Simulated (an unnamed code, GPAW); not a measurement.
# Cost against accuracy in the optics of ZnH2O2 (model structure), part 2 of 2

Settings are changed, step by step, from a base run on ZnH2O2 (model structure). The structure is a model built here, which may or may not match a known phase. The cell is first relaxed with the unnamed code.

GPAW 26.7.0; DFT, LDA, plane-wave PAW (GPAW data sets), scalar-relativistic, RPA, optical limit.

So far. Step 6 (Scissors of 1.5 eV): The static polarisability goes from 0.945 to 0.782 Å. Step 7 (Broadening, 0.5 eV): The static polarisability goes from 0.945 to 0.938 Å.

### 9. Fewer bands

How many empty bands does the window need?

File df.py:

```python
from gpaw.response.df import DielectricFunction

df = DielectricFunction('full.gpw', frequencies={'type': 'nonlinear', 'domega0': 0.03, 'omega2': 8},
                        ecut=50,
                        eta=0.05,
                        nbands=26,
                        truncation='2D',
                        txt='df.txt')
for direction in ['x']:
    df.get_polarizability(xc='RPA', direction=direction, filename=f'df_{direction}.csv')
```

On the command line:

```bash
OMP_NUM_THREADS=1 python df.py
```

Numbers of over 12 decimals in the logs are rounded to 6 here.

Output:

```text
Using integrator: PointIntegrator
NonLinearFrequencyDescriptor(from 0.000 to 33.871 eV, 411 points)
Nonperiodic BCs:  [False False  True]
Using integrator: PointIntegrator
NonLinearFrequencyDescriptor(from 0.000 to 33.871 eV, 411 points)
Nonperiodic BCs:  [False False  True]

Calculating chi0 body with:
    Ground state adapter containing:
    Number of spins: 1
    Number of kpoints: 256
    Number of irreducible kpoints: 73
    Number of completely occupied states: 13
    Number of partially occupied states: 13

    Linear response parametrization:
    q_c: [0.0, 0.0, 0.0]
[...]
Calculating chi0 optical extensions with:
    Ground state adapter containing:
    Number of spins: 1
    Number of kpoints: 256
    Number of irreducible kpoints: 73
    Number of completely occupied states: 13
    Number of partially occupied states: 13

    Linear response parametrization:
    Number of frequency points: 411
    Planewave cutoff: 50.0
    Number of bands: 26
    Number of planewaves: 125
    Broadening (eta): 0.05
Integrating chi0 head and wings.

Symmetries of q_c:
    Direct symmetries (Uq -> q): 2
    Indirect symmetries (TUq -> q): 2
In total 4 allowed symmetries.

73 groups of equivalent kpoints. 71.484375% reduction.

Integral kind: spectral function wings
```

Numbers from this step:

* static polarisability along x: 0.8027 Å

The runs together. Table of absorbance of the free sheet by photon energy; read off at these points:

```tsv
photon energy (eV)	base run (%)	fewer bands (%)
0.250	1.2e-4	1.2e-4
0.500	4.9e-4	4.8e-4
0.750	0.00117	0.00115
1.000	0.00226	0.00221
1.250	0.00397	0.00389
1.500	0.00678	0.00666
1.750	0.0122	0.0120
2.000	0.0336	0.0332
2.250	0.135	0.134
2.500	0.286	0.283
2.750	0.574	0.569
3.000	1.01	0.996
3.250	1.08	1.07
3.426	2.79	2.75
3.500	2.61	2.57
3.750	1.79	1.76
4.000	1.15	1.13
4.250	1.45	1.43
4.380	2.31	2.28
4.500	1.34	1.32
4.750	0.829	0.819
5.000	1.65	1.63
5.250	1.02	1.01
5.500	0.898	0.887
5.750	1.72	1.70
6.000	1.17	-
6.250	2.69	-
6.500	3.24	-
6.750	2.51	-
7.000	3.34	-
7.250	2.09	-
7.500	2.83	-
7.750	4.08	-
8.000	4.36	-
8.250	3.35	-
8.500	5.27	-
8.750	3.83	-
9.000	4.10	-
9.218	7.34	-
9.250	6.97	-
9.500	3.66	-
9.750	6.97	-
9.820	7.74	-
10.000	6.57	-
10.250	4.43	-
10.500	6.38	-
10.750	6.13	-
10.808	6.63	-
11.000	5.22	-
11.250	6.78	-
11.500	5.56	-
11.750	6.49	-
11.866	6.94	-
12.000	6.25	-
12.250	5.86	-
12.500	6.28	-
12.750	5.39	-
13.000	5.08	-
13.250	5.58	-
13.500	5.88	-
13.750	6.31	-
14.000	6.97	-
14.250	7.02	-
14.500	7.51	-
14.750	8.24	-
```

The static polarisability goes from 0.945 to 0.803 Å.

### 10. Coarser mesh, 10×10×1

A change of the response mesh tests the sum over the zone.

This step: DFT, LDA, plane-wave PAW (GPAW data sets), scalar-relativistic, bands at fixed density (GPAW 26.7.0).

File nscf.py:

```python
from ase.dft.bandgap import bandgap
from gpaw import GPAW, FermiDirac

calc = GPAW('gs.gpw').fixed_density(kpts={'size': (10, 10, 1), 'gamma': True}, nbands=59, convergence={'bands': 53},
                                    occupations=FermiDirac(0.001), txt='nscf.txt')
print('gap (eV)', bandgap(calc, output=None)[0])
print('direct gap (eV)', bandgap(calc, direct=True, output=None)[0])
print('top band over the Fermi level (eV)', min(calc.get_eigenvalues(kpt=k)[52] for k in range(len(calc.get_ibz_k_points()))) - calc.get_fermi_level())
calc.write('full.gpw', mode='all')
```

On the command line:

```bash
OMP_NUM_THREADS=1 python nscf.py
```

Output:

```text
Diagonalizing LCAO Hamiltonian
Converting LCAO to pw mode
convergence criteria:
- Maximum integral of absolute [eigenst]ate change: 4e-08 eV^2 / valence electron
maximum number of iterations: 150

SCF iterations
|iter     |      energy | eigst |  dens |
|iter:   1||             | +3.60 |       |
|iter:   2||             | +2.46 |       |
|iter:   3||             | +1.79 |       |
[...]
|iter:  15||             | -6.27 |       |
|iter:  16||             | -6.93 |       |
|iter:  17||             | -7.40c|       |
SCF steps: 17
  __  _  _
 | _ |_)|_||  |
 |__||  | ||/\| - 26.7.0

Versions:
  Python: 3.12.14
  ASE:    3.29.0
  Numpy:  2.5.5
  Scipy:  1.18.1
  Libxc:  7.0.0

Input parameters:
  mode=PW(ecut=400.0),
  convergence={'bands': 53},
  gpts=array([15, 15, 96]),
  kpts=MonkhorstPack(size=(10, 10, 1), gamma=True),
  maxiter=150,
  nbands=59,
  occupations=Occupations(name='fermi-dirac', width=0.001, fixmagmom=False),
  parallel={},
  xc=XC(name='LDA')

--- standard output ---
gap (eV) 1.987925
direct gap (eV) 1.987925
top band over the Fermi level (eV) 21.746554
```

### 11. Dielectric function on the coarser mesh, 10×10×1

The spectrum is a sum over the zone, so the mesh is the first thing to converge.

This step: DFT, LDA, plane-wave PAW (GPAW data sets), scalar-relativistic, RPA, optical limit (GPAW 26.7.0).

df.py, as its differences from that of step 9:

```diff
@@ -5,3 +5,3 @@
                         eta=0.05,
-                        nbands=26,
+                        nbands=53,
                         truncation='2D',
```

On the command line:

```bash
OMP_NUM_THREADS=1 python df.py
```

Output:

```text
Using integrator: PointIntegrator
NonLinearFrequencyDescriptor(from 0.000 to 44.193 eV, 449 points)
Nonperiodic BCs:  [False False  True]
Using integrator: PointIntegrator
NonLinearFrequencyDescriptor(from 0.000 to 44.193 eV, 449 points)
Nonperiodic BCs:  [False False  True]

Calculating chi0 body with:
    Ground state adapter containing:
    Number of spins: 1
    Number of kpoints: 100
    Number of irreducible kpoints: 31
    Number of completely occupied states: 13
    Number of partially occupied states: 13

    Linear response parametrization:
    q_c: [0.0, 0.0, 0.0]
[...]
Calculating chi0 optical extensions with:
    Ground state adapter containing:
    Number of spins: 1
    Number of kpoints: 100
    Number of irreducible kpoints: 31
    Number of completely occupied states: 13
    Number of partially occupied states: 13

    Linear response parametrization:
    Number of frequency points: 449
    Planewave cutoff: 50.0
    Number of bands: 53
    Number of planewaves: 125
    Broadening (eta): 0.05
Integrating chi0 head and wings.

Symmetries of q_c:
    Direct symmetries (Uq -> q): 2
    Indirect symmetries (TUq -> q): 2
In total 4 allowed symmetries.

31 groups of equivalent kpoints. 69.0% reduction.

Integral kind: spectral function wings
```

Numbers from this step:

```
static polarisability along x : 0.9448 Å
```

The sum runs over mesh points 0.23 Å⁻¹ apart with no interpolation, so peaks are partly noise of the mesh and static values carry its error.

The absorbance of the free sheet has structure finer than the step of the table below, so its rows give means over 0.25 eV, whole bins alone (the curve runs from 0 to 15.0 eV). Peaks (eV: height): base run 8.087: 4.66, 8.578: 6.17, 9.218: 7.34, 9.820: 7.74, 10.808: 6.63, 11.252: 6.79, 11.866: 6.94; dielectric function on the coarser mesh, 10×10×1 6.387: 5.26, 8.704: 7.61, 9.752: 13.2, 10.808: 8.37, 11.479: 8.27, 12.261: 7.06, 13.862: 7.99.

The runs together. Table of absorbance of the free sheet by photon energy; means over each step:

```tsv
photon energy (eV)	base run (%)	dielectric function on the coarser mesh, 10×10×1 (%)
0.50	5.1e-4	5.1e-4
0.75	0.00119	0.00119
1.00	0.00229	0.00229
1.25	0.00401	0.00401
1.50	0.00688	0.00683
1.75	0.0126	0.0121
2.00	0.0469	0.0264
2.25	0.127	0.212
2.50	0.284	0.303
2.75	0.573	0.404
3.00	0.980	0.729
3.25	1.11	1.85
3.50	2.41	1.70
3.75	1.61	1.73
4.00	1.29	1.60
4.25	1.68	1.58
4.50	1.38	1.23
4.75	1.04	1.28
5.00	1.76	1.08
5.25	1.15	2.04
5.50	1.15	1.23
5.75	1.73	1.02
6.00	1.27	1.39
6.25	2.89	3.06
6.50	3.23	3.22
6.75	2.37	2.96
7.00	2.86	1.82
7.25	2.15	2.63
7.50	2.68	2.92
7.75	3.95	3.59
8.00	4.37	4.02
8.25	3.77	4.40
8.50	5.12	3.98
8.75	4.12	6.37
9.00	4.53	4.18
9.25	6.58	4.36
9.50	4.14	4.06
9.75	6.49	9.29
10.00	6.71	4.93
10.25	4.93	4.92
10.50	5.90	5.64
10.75	6.09	7.35
11.00	5.64	5.46
11.25	6.55	4.34
11.50	5.79	7.65
11.75	6.54	6.61
12.00	6.38	5.25
12.25	6.09	6.27
12.50	6.10	6.60
12.75	5.40	5.75
13.00	5.13	5.50
13.25	5.30	4.56
13.50	5.77	4.82
13.75	6.43	7.02
14.00	7.01	7.28
14.25	7.01	6.50
14.50	7.42	8.21
14.75	8.23	8.55
```

The static polarisability stays at 0.945 Å.

### 12. Runs side by side

Missteps, static runs and runs along another axis are left out of this table.

The series side by side:

```tsv
no.	run	static polarisability along x (Å)
1	dielectric function, RPA	0.9449
2	scissors of 1.5 eV	0.7817
3	broadening, 0.5 eV	0.9377
4	fewer bands	0.8027
5	dielectric function on the coarser mesh, 10×10×1	0.9448
```

### 13. Summary of results

```yaml
static_polarisability_along_x: 0.945 Å
```

**Reading.** The static polarisability, missteps apart, moves most in “scissors of 1.5 eV” (-17 %) and “fewer bands” (-15 %). It changes by under 1 % in “broadening, 0.5 eV” and “dielectric function on the coarser mesh, 10×10×1”. On the mesh the gap is 1.99 eV and the least direct gap 1.99 eV. Across the runs of step 12 the static polarisability along x runs from 0.782 Å (scissors of 1.5 eV) to 0.945 Å (dielectric function, RPA). Excitons and phonon-assisted transitions are missing; LDA gaps are as a rule too small, which pulls the onset down and the polarisability up. GPAW gives the polarisability directly, with the Coulomb interaction cut off across the sheet. The mesh misses the corner K of the hexagonal zone, so gaps read from it can be too wide where band edges lie there. In this version of GPAW the matrix elements of the optical limit are incomplete, which can lower ε − 1 by up to a tenth where first-row anions or d states rule, and shift it by more in d metals. In the base run the sum runs over mesh points 0.14 Å⁻¹ apart with no interpolation, so peaks are partly noise of the mesh and static values carry its error.

[Machine, clock and banner lines and Python warnings are left out of the logs.]

[Logs are printed without paths, hosts, clocks, repeated set-up lines and the standing remarks that a program may print on its own settings, such as how far it seeks lower states.]

[Hosts, paths, dates, database ids (printed as entryN), source tags and the programs' standing remarks are cut or masked in the printed files.]
